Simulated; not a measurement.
# Charge state +1 of Ga_B in GaBO3 (R-3c)

Wanted: the geometry of Ga_B at charge +1 in GaBO3 (R-3c), and the states that it brings. We take a cell of 80 host atoms with 1 B taken out and 1 Ga put in.

Main program and level: unnamed code; plane-wave PAW DFT, PBEsol; relaxation and single points of a defect supercell at fixed charge in a uniform background.

## 1. The structure

The cell holds 80 atoms: 17 Ga, 15 B and 48 O. Cell: a = 10.832 Å, b = 10.832 Å, c = 10.832 Å, α = 50.1°, β = 50.1°, γ = 50.1°. It derives from GaBO3 (space group R-3c). Nearest the centre at fractional (0.625, 0.625, 0.125): Ga63 at 0.00 Å, O46 at 1.38 Å, O25 at 1.38 Å, O77 at 1.38 Å, O70 at 2.86 Å, O68 at 2.86 Å, O69 at 2.86 Å, O49 at 2.86 Å. The cell carries charge +1.

Screening for the image-charge correction: ε∞ = (3.90, 3.90, 3.48), ε0 = (10.39, 10.39, 11.08), from a response run on this crystal (DFPT, PBEsol) at that run's own cell.

The cell's shortest repeat is 9.2 Å.

The total moment is held at 1 μB.

## 2. Relaxing the atoms, PBEsol

Each atom starts 0.05 Å or so off its site in a random direction: a symmetric start keeps its symmetry, and would miss off-centre moves and Jahn–Teller distortions. Forces are taken at one point at (¼, ¼, ¼). The cell holds 1 electron fewer than the neutral one, with a uniform background that keeps it neutral on the whole. The electron count is odd, so at least one spin is unpaired; this run locks the moment at 1 μB.

Input file qp1_M1.relax/input.yaml:

```yaml
crystal:
  lattice:
    - [4.58490462, 2.64709591, 9.44984534]
    - [-4.58490462, 2.64709591, 9.44984534]
    - [0.0, -5.29419183, 9.44984534]
  atoms:
    - { symbol: Ga, position: [0.25, 0.25, 0.25] }
    - { symbol: Ga, position: [0.0, 0.0, 0.0] }
    - { symbol: B, position: [0.125, 0.125, 0.125] }
    - { symbol: B, position: [0.375, 0.375, 0.375] }
    - { symbol: O, position: [0.47446154, 0.27553846, 0.125] }
    - { symbol: O, position: [0.125, 0.47446154, 0.27553846] }
    - { symbol: O, position: [0.27553846, 0.125, 0.47446154] }
    - { symbol: O, position: [0.375, 0.02553846, 0.22446154] }
    - { symbol: O, position: [0.22446154, 0.375, 0.02553846] }
    - { symbol: O, position: [0.02553846, 0.22446154, 0.375] }
    - { symbol: Ga, position: [0.25, 0.25, 0.75] }
    - { symbol: Ga, position: [0.0, 0.0, 0.5] }
    - { symbol: B, position: [0.125, 0.125, 0.625] }
    - { symbol: B, position: [0.375, 0.375, 0.875] }
    - { symbol: O, position: [0.47446154, 0.27553846, 0.625] }
    - { symbol: O, position: [0.125, 0.47446154, 0.77553846] }
    - { symbol: O, position: [0.27553846, 0.125, 0.97446154] }
    - { symbol: O, position: [0.375, 0.02553846, 0.72446154] }
    - { symbol: O, position: [0.22446154, 0.375, 0.52553846] }
    - { symbol: O, position: [0.02553846, 0.22446154, 0.875] }
    - { symbol: Ga, position: [0.25, 0.75, 0.25] }
    - { symbol: Ga, position: [0.0, 0.5, 0.0] }
    - { symbol: B, position: [0.125, 0.625, 0.125] }
    - { symbol: B, position: [0.375, 0.875, 0.375] }
    - { symbol: O, position: [0.47446154, 0.77553846, 0.125] }
    - { symbol: O, position: [0.125, 0.97446154, 0.27553846] }
    - { symbol: O, position: [0.27553846, 0.625, 0.47446154] }
    - { symbol: O, position: [0.375, 0.52553846, 0.22446154] }
    - { symbol: O, position: [0.22446154, 0.875, 0.02553846] }
    - { symbol: O, position: [0.02553846, 0.72446154, 0.375] }
    - { symbol: Ga, position: [0.25, 0.75, 0.75] }
    - { symbol: Ga, position: [0.0, 0.5, 0.5] }
    - { symbol: B, position: [0.125, 0.625, 0.625] }
    - { symbol: B, position: [0.375, 0.875, 0.875] }
    - { symbol: O, position: [0.47446154, 0.77553846, 0.625] }
    - { symbol: O, position: [0.125, 0.97446154, 0.77553846] }
    - { symbol: O, position: [0.27553846, 0.625, 0.97446154] }
    - { symbol: O, position: [0.375, 0.52553846, 0.72446154] }
    - { symbol: O, position: [0.22446154, 0.875, 0.52553846] }
    - { symbol: O, position: [0.02553846, 0.72446154, 0.875] }
    - { symbol: Ga, position: [0.75, 0.25, 0.25] }
    - { symbol: Ga, position: [0.5, 0.0, 0.0] }
    - { symbol: B, position: [0.625, 0.125, 0.125] }
    - { symbol: B, position: [0.875, 0.375, 0.375] }
    - { symbol: O, position: [0.97446154, 0.27553846, 0.125] }
    - { symbol: O, position: [0.625, 0.47446154, 0.27553846] }
    - { symbol: O, position: [0.77553846, 0.125, 0.47446154] }
    - { symbol: O, position: [0.875, 0.02553846, 0.22446154] }
    - { symbol: O, position: [0.72446154, 0.375, 0.02553846] }
    - { symbol: O, position: [0.52553846, 0.22446154, 0.375] }
    - { symbol: Ga, position: [0.75, 0.25, 0.75] }
    - { symbol: Ga, position: [0.5, 0.0, 0.5] }
    - { symbol: B, position: [0.625, 0.125, 0.625] }
    - { symbol: B, position: [0.875, 0.375, 0.875] }
    - { symbol: O, position: [0.97446154, 0.27553846, 0.625] }
    - { symbol: O, position: [0.625, 0.47446154, 0.77553846] }
    - { symbol: O, position: [0.77553846, 0.125, 0.97446154] }
    - { symbol: O, position: [0.875, 0.02553846, 0.72446154] }
    - { symbol: O, position: [0.72446154, 0.375, 0.52553846] }
    - { symbol: O, position: [0.52553846, 0.22446154, 0.875] }
    - { symbol: Ga, position: [0.75, 0.75, 0.25] }
    - { symbol: Ga, position: [0.5, 0.5, 0.0] }
    - { symbol: Ga, position: [0.625, 0.625, 0.125] }
    - { symbol: B, position: [0.875, 0.875, 0.375] }
    - { symbol: O, position: [0.97446154, 0.77553846, 0.125] }
    - { symbol: O, position: [0.625, 0.97446154, 0.27553846] }
    - { symbol: O, position: [0.77553846, 0.625, 0.47446154] }
    - { symbol: O, position: [0.875, 0.52553846, 0.22446154] }
    - { symbol: O, position: [0.72446154, 0.875, 0.02553846] }
    - { symbol: O, position: [0.52553846, 0.72446154, 0.375] }
    - { symbol: Ga, position: [0.75, 0.75, 0.75] }
    - { symbol: Ga, position: [0.5, 0.5, 0.5] }
    - { symbol: B, position: [0.625, 0.625, 0.625] }
    - { symbol: B, position: [0.875, 0.875, 0.875] }
    - { symbol: O, position: [0.97446154, 0.77553846, 0.625] }
    - { symbol: O, position: [0.625, 0.97446154, 0.77553846] }
    - { symbol: O, position: [0.77553846, 0.625, 0.97446154] }
    - { symbol: O, position: [0.875, 0.52553846, 0.72446154] }
    - { symbol: O, position: [0.72446154, 0.875, 0.52553846] }
    - { symbol: O, position: [0.52553846, 0.72446154, 0.875] }
  host:
    repeats: [2, 2, 2]
    atoms:
      - { symbol: Ga, position: [0.5, 0.5, 0.5] }
      - { symbol: Ga, position: [0.0, 0.0, 0.0] }
      # ... 8 more atoms of the perfect host
total_charge: 1
basis:
  ecutwfc: 420
  xc_grid: 2
hamiltonian:
  xc: pbesol
kpoints:
  mp_grid: { grid: [1, 1, 1], shift: [0.25, 0.25, 0.25] }
magnetization:
  spin_polarized: true
  initial_magnetization: 1
  spin_locking: { lock_magnetization: hard }
scf:
  occupations: { method: fixed }
  max_iter: 100
output:
  forces: true
  charged_corrections:
    epsilon: [3.9, 3.9, 3.48]
    static_epsilon: [10.39, 10.39, 11.08]
    defect_position: [0.625, 0.625, 0.125]
relax:
  f_tol: 0.02
  max_steps: 80
  random_displacement: { amplitude: 0.05, seed: 7140 }
checkpoint:
  write: "../qp1_M1.relax.run"
  compress: false
  write_wavefunctions: true
  write_every: 100000
```

Run with:

```console
$ dft run input.yaml --threads 4 --pin off --max-ram 7536MiB --backend cpu --events-out ev --progress --plain --runs-dir out
```

Numbers of over 12 decimals in the logs are rounded to 6 here.

The program printed:

```text
[... repeated set-up lines and file paths are left out, and long positions are rounded to six places ...]
Engine: dft, aarch64-unknown-linux-gnu
Pseudopotentials: kind: paw
Pseudopotential: Ga, paw, valence charge 13, recommended cutoff 420 eV (normal), Ga.paw
Pseudopotential: B, paw, valence charge 3, recommended cutoff 420 eV (normal), B.paw
Pseudopotential: O, paw, valence charge 6, recommended cutoff 420 eV (normal), O.paw
Functional definition: PBEsol
  exchange = pbesol_x
  correlation = pbesol_c
Crystal: 80 atoms, lattice volume = 688.139 Å³
Basis set: ecut = 420 eV, 13447 PW (Γ), exchange–correlation on 150×150×150 points (8 copies of the dense FFT grid, shifted against one another)
Bands: 357, of which v1, the nominal top of the filled ones, is band 277 counted from 1 (276 counted from 0)
Symmetry: 1 space group operations
k-points: 1
Non-local potential: Ga, projectors of the file, l = 0: 2, l = 1: 2, l = 2: 3, l = 3: 1
Non-local potential: B, projectors of the file, l = 0: 2, l = 1: 2, l = 2: 1
Non-local potential: O, projectors of the file, l = 0: 2, l = 1: 2, l = 2: 1
PAW form: soft (Blöchl's): semilocal exchange-correlation on the pseudo side does not see the compensation charge
PAW frozen core: Ga, regenerated for the run's functional, and the local potential with it (the file was generated under x = pbe(κ = 0.804, μ = 0.219515), c = pbe(β = 0.066725))
PAW frozen core: B, regenerated for the run's functional, and the local potential with it (the file was generated under x = pbe(κ = 0.804, μ = 0.219515), c = pbe(β = 0.066725))
PAW frozen core: O, regenerated for the run's functional, and the local potential with it (the file was generated under x = pbe(κ = 0.804, μ = 0.219515), c = pbe(β = 0.066725))
PAW one-centre angular grid: Ga, 590 points (default); XC on 64 Gauss nodes
PAW one-centre angular grid: B, 110 points (default); XC on 64 Gauss nodes
PAW one-centre angular grid: O, 110 points (default); XC on 64 Gauss nodes
Initial density: superposition of atomic densities (chi_scale 0.1, normalization cell, long waves kept (reshape's long-wave potential 0.37 eV rms))
Starting moments: Σ|m| = 1 μB on 80 of 80 sites
Initial wavefunctions: pseudopotential atomic-orbital guess
Functional: x = pbesol(κ = 0.804, μ = 0.123457), c = pbesol(β = 0.046)
SCF iter   1: F=—  HF=-92916.060007 eV  |F-HF|=—  |Δ(HF+E_count)|=         —  Δρ=7.00e-2 (↑6.80e-2 ↓7.00e-2)  dr2=7.98e1  dr2_m=3.31e-1  M=1.000 μB ∫|m|=1.034 μB  β_m=0.30  ethr=3.10e-3  ⟨swp⟩=5.0  Hψ=2304  notcnv=0  defer=156
preconditioner: auto → Resta (q_TF=auto, 2.631 Å⁻¹)  ε∞=3.9  [insulator: Δε(μ)=0.085 eV  Ē_g=19.611 eV  n_scr=210 (ndim 8)  ℏωp=33.3 eV  f_vac=0.000  ε∞_Penn≈3.9]
spin=Collinear: Resta preconditioning applied to the charge; magnetization (m = ρ↑ − ρ↓) channel mixes plain (no charge-response kernel on spin).
SCF iter   2: F=—  HF=-92898.093205 eV  |F-HF|=—  |Δ(HF+E_count)|=    1.80e1  Δρ=4.40e-2 (↑4.25e-2 ↓4.40e-2)  dr2=3.09e1  dr2_m=1.32e-1  M=1.000 μB ∫|m|=1.047 μB  β_m=0.49  ethr=3.10e-3  ⟨swp⟩=2.0  Hψ=1301  notcnv=0  defer=153
SCF iter   3: F=—  HF=-92889.374971 eV  |F-HF|=—  |Δ(HF+E_count)|=    8.72e0  Δρ=3.33e-2 (↑1.62e-2 ↓3.33e-2)  dr2=1.52e1  dr2_m=8.68e-1  M=1.000 μB ∫|m|=1.150 μB  β_m=0.45  ethr=3.10e-3  ⟨swp⟩=3.0  Hψ=1128  notcnv=0  defer=157
SCF iter   4: F=—  HF=-92887.212217 eV  |F-HF|=—  |Δ(HF+E_count)|=    2.16e0  Δρ=1.64e-2 (↑7.36e-3 ↓1.64e-2)  dr2=3.28e0  dr2_m=2.85e-1  M=1.000 μB ∫|m|=1.169 μB  β_m=0.54  ethr=2.76e-3  ⟨swp⟩=2.0  Hψ=1022  notcnv=0  defer=154
SCF iter   5: F=—  HF=-92886.952354 eV  |F-HF|=—  |Δ(HF+E_count)|=   2.60e-1  Δρ=1.21e-2 (↑5.74e-3 ↓1.21e-2)  dr2=2.41e0  dr2_m=1.16e-1  M=1.000 μB ∫|m|=1.111 μB  β_m=0.46  ethr=5.93e-4  ⟨swp⟩=2.5  Hψ=1211  notcnv=0  defer=157
SCF iter   6: F=—  HF=-92886.741684 eV  |F-HF|=—  |Δ(HF+E_count)|=   2.11e-1  Δρ=6.59e-3 (↑2.28e-3 ↓6.59e-3)  dr2=5.20e-1  dr2_m=6.85e-2  M=1.000 μB ∫|m|=1.132 μB  β_m=0.51  ethr=4.37e-4  ⟨swp⟩=2.0  Hψ=1162  notcnv=0  defer=157
SCF iter   7: F=—  HF=-92886.727566 eV  |F-HF|=—  |Δ(HF+E_count)|=   1.41e-2  Δρ=5.18e-3 (↑1.44e-3 ↓5.18e-3)  dr2=3.40e-1  dr2_m=4.22e-2  M=1.000 μB ∫|m|=1.126 μB  β_m=0.60  ethr=9.41e-5  ⟨swp⟩=2.0  Hψ=664  notcnv=0  defer=157
SCF iter   8: F=—  HF=-92886.738569 eV  |F-HF|=—  |Δ(HF+E_count)|=   1.10e-2  Δρ=1.04e-2 (↑6.42e-4 ↓1.04e-2)  dr2=1.22e0  dr2_m=1.70e-1  M=1.000 μB ∫|m|=1.135 μB  β_m=0.50  ethr=6.15e-5  ⟨swp⟩=2.5  Hψ=1028  notcnv=0  defer=157  recentre
SCF iter   9: F=—  HF=-92886.718258 eV  |F-HF|=—  |Δ(HF+E_count)|=   2.03e-2  Δρ=3.19e-3 (↑7.27e-4 ↓3.19e-3)  dr2=1.26e-1  dr2_m=1.64e-2  M=1.000 μB ∫|m|=1.119 μB  β_m=0.47  ethr=6.15e-5  ⟨swp⟩=2.0  Hψ=657  notcnv=0  defer=157
SCF iter  10: F=—  HF=-92886.711386 eV  |F-HF|=—  |Δ(HF+E_count)|=   6.87e-3  Δρ=9.77e-4 (↑3.50e-4 ↓9.77e-4)  dr2=8.54e-3  dr2_m=1.67e-3  M=1.000 μB ∫|m|=1.111 μB  β_m=0.46  ethr=2.29e-5  ⟨swp⟩=2.5  Hψ=622  notcnv=0  defer=157
SCF iter  11: F=—  HF=-92886.712511 eV  |F-HF|=—  |Δ(HF+E_count)|=   1.13e-3  Δρ=2.43e-3 (↑2.43e-4 ↓2.43e-3)  dr2=5.79e-2  dr2_m=9.23e-3  M=1.000 μB ∫|m|=1.112 μB  β_m=0.46  ethr=1.54e-6  ⟨swp⟩=2.0  Hψ=906  notcnv=0  defer=157
[...]
relax step   5: F+E_penalty+E_count = -92902.07679982 eV  Δ(F+E_penalty+E_count) = -2.597e-1 eV  max|allowed force component| = 5.133e-1 eV/Å  Δτ_max = 0.2000 Å  (18 SCF iters, dr2 threshold 3.66e-5 eV, accepted)
relax step   6: F+E_penalty+E_count = -92902.17087230 eV  Δ(F+E_penalty+E_count) = -9.407e-2 eV  max|allowed force component| = 3.638e-1 eV/Å  Δτ_max = 0.2000 Å  (37 SCF iters, dr2 threshold 1.65e-5 eV, accepted)
relax step   7: F+E_penalty+E_count = -92902.18439018 eV  Δ(F+E_penalty+E_count) = -1.352e-2 eV  max|allowed force component| = 1.051e-1 eV/Å  Δτ_max = 0.0398 Å  (21 SCF iters, dr2 threshold 5.95e-5 eV, accepted)
relax step   8: F+E_penalty+E_count = -92902.18860094 eV  Δ(F+E_penalty+E_count) = -4.211e-3 eV  max|allowed force component| = 6.110e-2 eV/Å  Δτ_max = 0.0194 Å  (18 SCF iters, dr2 threshold 9.22e-7 eV, accepted)
relax step   9: F+E_penalty+E_count = -92902.18721713 eV  Δ(F+E_penalty+E_count) = +1.384e-3 eV  max|allowed force component| = 7.864e-2 eV/Å  Δτ_max = 0.0138 Å  (16 SCF iters, rejected (line search))
[...]
relax step  10: F+E_penalty+E_count = -92902.19098820 eV  Δ(F+E_penalty+E_count) = -2.387e-3 eV  max|allowed force component| = 1.089e-2 eV/Å  Δτ_max = 0.0068 Å  (15 SCF iters, accepted)
NSCF: frozen V_eff on 1 k-points
the band table was solved once a step of the walk had ended and its energy, with any forces and stress, was formed, with the checks that follow a solve (2934 applications of the Hamiltonian). They found nothing against the state; [...]
SCF converged after 15 iterations
Stability checked in part: among states of this total moment the steps that led to this state did not find it unstable. No probe was made; neither looks for a lower state of another moment (fixed_total_moment; see scf.lower_state_search)
Magnetization: 1.0000 μB (277.0000 up, 276.0000 down)
Absolute magnetization: 1.1242 μB (∫|ρ↑−ρ↓|, with the PAW one-centre terms)
Spin contamination: 0.0013 ħ² per cell (⟨S²⟩ above its minimum at these occupations)
Per-site moments (μB) at R_I (Å): [(-5.7053575936581627e-5, 0.812025), (0.000122325, 0.813890), (-0.000891578, 0.566082), [... 77 left out ...]
Free energy (F): -92902.190988 eV
Harris-Foulkes:  -92902.190988 eV  (|F-HF|=2.21e-9)
Internal energy: -92902.190988 eV  (E = F + TS)
E sigma→0 (E₀):  -92902.190988 eV
Fermi energy:    7.959817 (↑ 7.841504, ↓ 7.959817) eV
--- Per-component energies (eV) ---
  E_band       = -498.141095
  E_kinetic    = 11165.970928
  E_local      = -45968.770675  (includes V_loc(G=0)·N_el)
  E_nonlocal   = 9913.466724
  E_hartree    = 19743.648705
  E_xc         = -5090.209155
  E_vxc        = -5989.745596  (∫ρ·V_xc dr)
  E_paw        = -41808.224045  (= ΣΔE_a)
  E_vpaw       = -9106.476611  (= ΣTr[D̂ρ^β])
  E_aug_tail   = 0.118622  (compensation charges beyond the density's cutoff)
  E_ewald      = -40874.777198
  E_core_change = 16.585107  (= ΣΔE_core)
  E_smearing   = -0.000000  (= −TS)
  E_closure    = 0.000000  (closes the sum)
  E_deformation_potential = 17.319082  (in the stress; not in F)
  Σ components = -92902.190988   (vs F -92902.190988, Δ=0.00e0)
--- Forces (eV/Å), atoms counted from 1 ---
  atom   1  Ga    -0.00423098    -0.00038746     0.00874686
  atom   2  Ga     0.00089025    -0.00079032    -0.00313745
  [... 22 atoms left out ...]
  atom  25  O     -0.00727618     0.00514496     0.00732193
  [... 2 atoms left out ...]
  atom  28  O      0.00556567    -0.00189826     0.00580248
  [... 17 atoms left out ...]
  atom  46  O     -0.00264513    -0.00322155     0.00778072
  [... 2 atoms left out ...]
  atom  49  O      0.00382513    -0.00008862     0.00432624
  [... 13 atoms left out ...]
  atom  63  Ga    -0.00205041     0.00622350    -0.00326536
  [... 4 atoms left out ...]
  atom  68  O      0.00016062     0.00018450    -0.00662024
  atom  69  O      0.00126137     0.00008062    -0.00219900
  atom  70  O     -0.00105630    -0.00350343    -0.00851854
  [... 6 atoms left out ...]
  atom  77  O      0.00556985    -0.00901111    -0.00556119
  [... 2 atoms left out ...]
  atom  80  O     -0.00068426     0.00038044     0.00587266
  max |Σ_I F_I| component: 1.04e-5 eV/Å
--- Charged-cell corrections in eV (Makov–Payne, q = +1.000 e, ε = [10.390, 10.390, 11.080]) ---
  F (periodic)     = -92902.190988  (uncorrected; the corrections below are reported, never added to it)
  E_corr1          = +0.220341  (monopole, q²α_M/2ε̄L, of the cell on which ε is isotropic)
  F Makov-Payne    = -92901.970647  (F + E_corr1; no measured alignment; for a localised charge, not one spread in a band: unchecked)
  no potential alignment in this run, which stands beside a crystal: run the host's input off dft write-host-input, and read the two finished runs by dft place-levels (neither reads a slab, a wire or a sheet, whose cell leaves a vacuum)
--- Band table (eV) ---
  k-point 0 ↑: bands = ["-12.1707", "-11.8146", "-11.3634", "-11.3029", [... 349 left out ...] "20.6720", "20.7513", "20.7778", "20.8560"]
  k-point 0 ↓: bands = ["-12.1555", "-11.7967", "-11.3568", "-11.2841", [... 349 left out ...] "20.6861", "20.7613", "20.7874", "20.8639"]
--- Relaxed structure (10 steps of the walk, 9 accepted, 0 SCFs on fresh bases) ---
  F+E_penalty+E_count = -92902.19098820 eV   max|allowed force component| = 1.089e-2 eV/Å
  atoms:
    - { symbol: Ga, position: [0.248060, 0.251082, 0.250094] }
    - { symbol: Ga, position: [-0.000473, 0.001711, -0.003438] }
    [... 22 atoms left out ...]
    - { symbol: O, position: [0.440292, 0.801592, 0.134697] }
    [... 2 atoms left out ...]
    - { symbol: O, position: [0.386549, 0.528274, 0.220489] }
    [... 17 atoms left out ...]
    - { symbol: O, position: [0.632269, 0.441731, 0.301615] }
    [... 2 atoms left out ...]
    - { symbol: O, position: [0.720218, 0.387990, 0.027257] }
    [... 13 atoms left out ...]
    - { symbol: Ga, position: [0.594342, 0.598634, 0.099031] }
    [... 4 atoms left out ...]
    - { symbol: O, position: [0.873181, 0.527445, 0.224090] }
    - { symbol: O, position: [0.724368, 0.875711, 0.026116] }
    - { symbol: O, position: [0.525927, 0.725660, 0.373465] }
    [... 6 atoms left out ...]
    - { symbol: O, position: [0.798149, 0.632794, 0.943596] }
    [... 2 atoms left out ...]
    - { symbol: O, position: [0.526466, 0.721276, 0.887589] }
```

The job ended after 7.1 min (4 threads of Arm Neoverse V2, shared host; peak memory 3 GiB; 28 min of CPU time).

Relaxation path:

| step | energy less that of the first step (eV) | largest force component (eV/Å) |
| --- | --- | --- |
| 1 | 0.0000 | 37.5403 |
| 2 | -11.7205 | 10.9995 |
| 3 | -14.2350 | 4.7431 |
| 4 | -15.1055 | 0.7656 |
| 5 | -15.3651 | 0.5133 |
| 6 | -15.4592 | 0.3638 |
| 7 | -15.4727 | 0.1051 |
| 8 | -15.4769 | 0.0611 |
| 9 | -15.4756 | 0.0786 |
| 10 | -15.4793 | 0.0109 |

Relaxation step 9 was tried and not accepted.

The atoms that moved most (Å, from the sites as typed, ahead of the random displacement, the mean shift of all atoms taken out):

```
atom      dx      dy      dz  length
Ga63  -0.015  -0.013  -0.784   0.785
 O25  -0.271  -0.073   0.015   0.281
 O46   0.188  -0.205   0.006   0.279
 O77   0.073   0.244  -0.004   0.255
Ga21  -0.172  -0.048   0.049   0.185
Ga41   0.121  -0.112   0.043   0.171
Ga71   0.051   0.150   0.032   0.162
Ga62   0.000   0.001  -0.136   0.136
```

The largest force component ends at 0.0109 eV/Å, within the tolerance of 0.02 eV/Å. The energy fell by 15.48 eV, counted from the randomly displaced start.

Neighbours of Ga63 at the end:

```csv
atom,distance (Å)
O25,1.823
O77,1.823
O46,1.830
O28,2.119
O80,2.134
O49,2.143
Ga21,2.822
Ga71,2.835
Ga41,2.837
```

(Part 1 of 2 ends here.)

[Logs are printed without paths, hosts, clocks, repeated set-up lines and the standing remarks that a program may print on its own settings, such as how far it seeks lower states.]

[Hosts, paths, dates, database ids (printed as entryN), source tags and the programs' standing remarks are cut or masked in the printed files.]

[A defect's name tells the site on which it was built; relaxed atoms can leave that site.]

[For some hosts the program warned that the k-mesh of the response run may be too coarse for force constants and the static dielectric constant; such warnings are not shown here.]
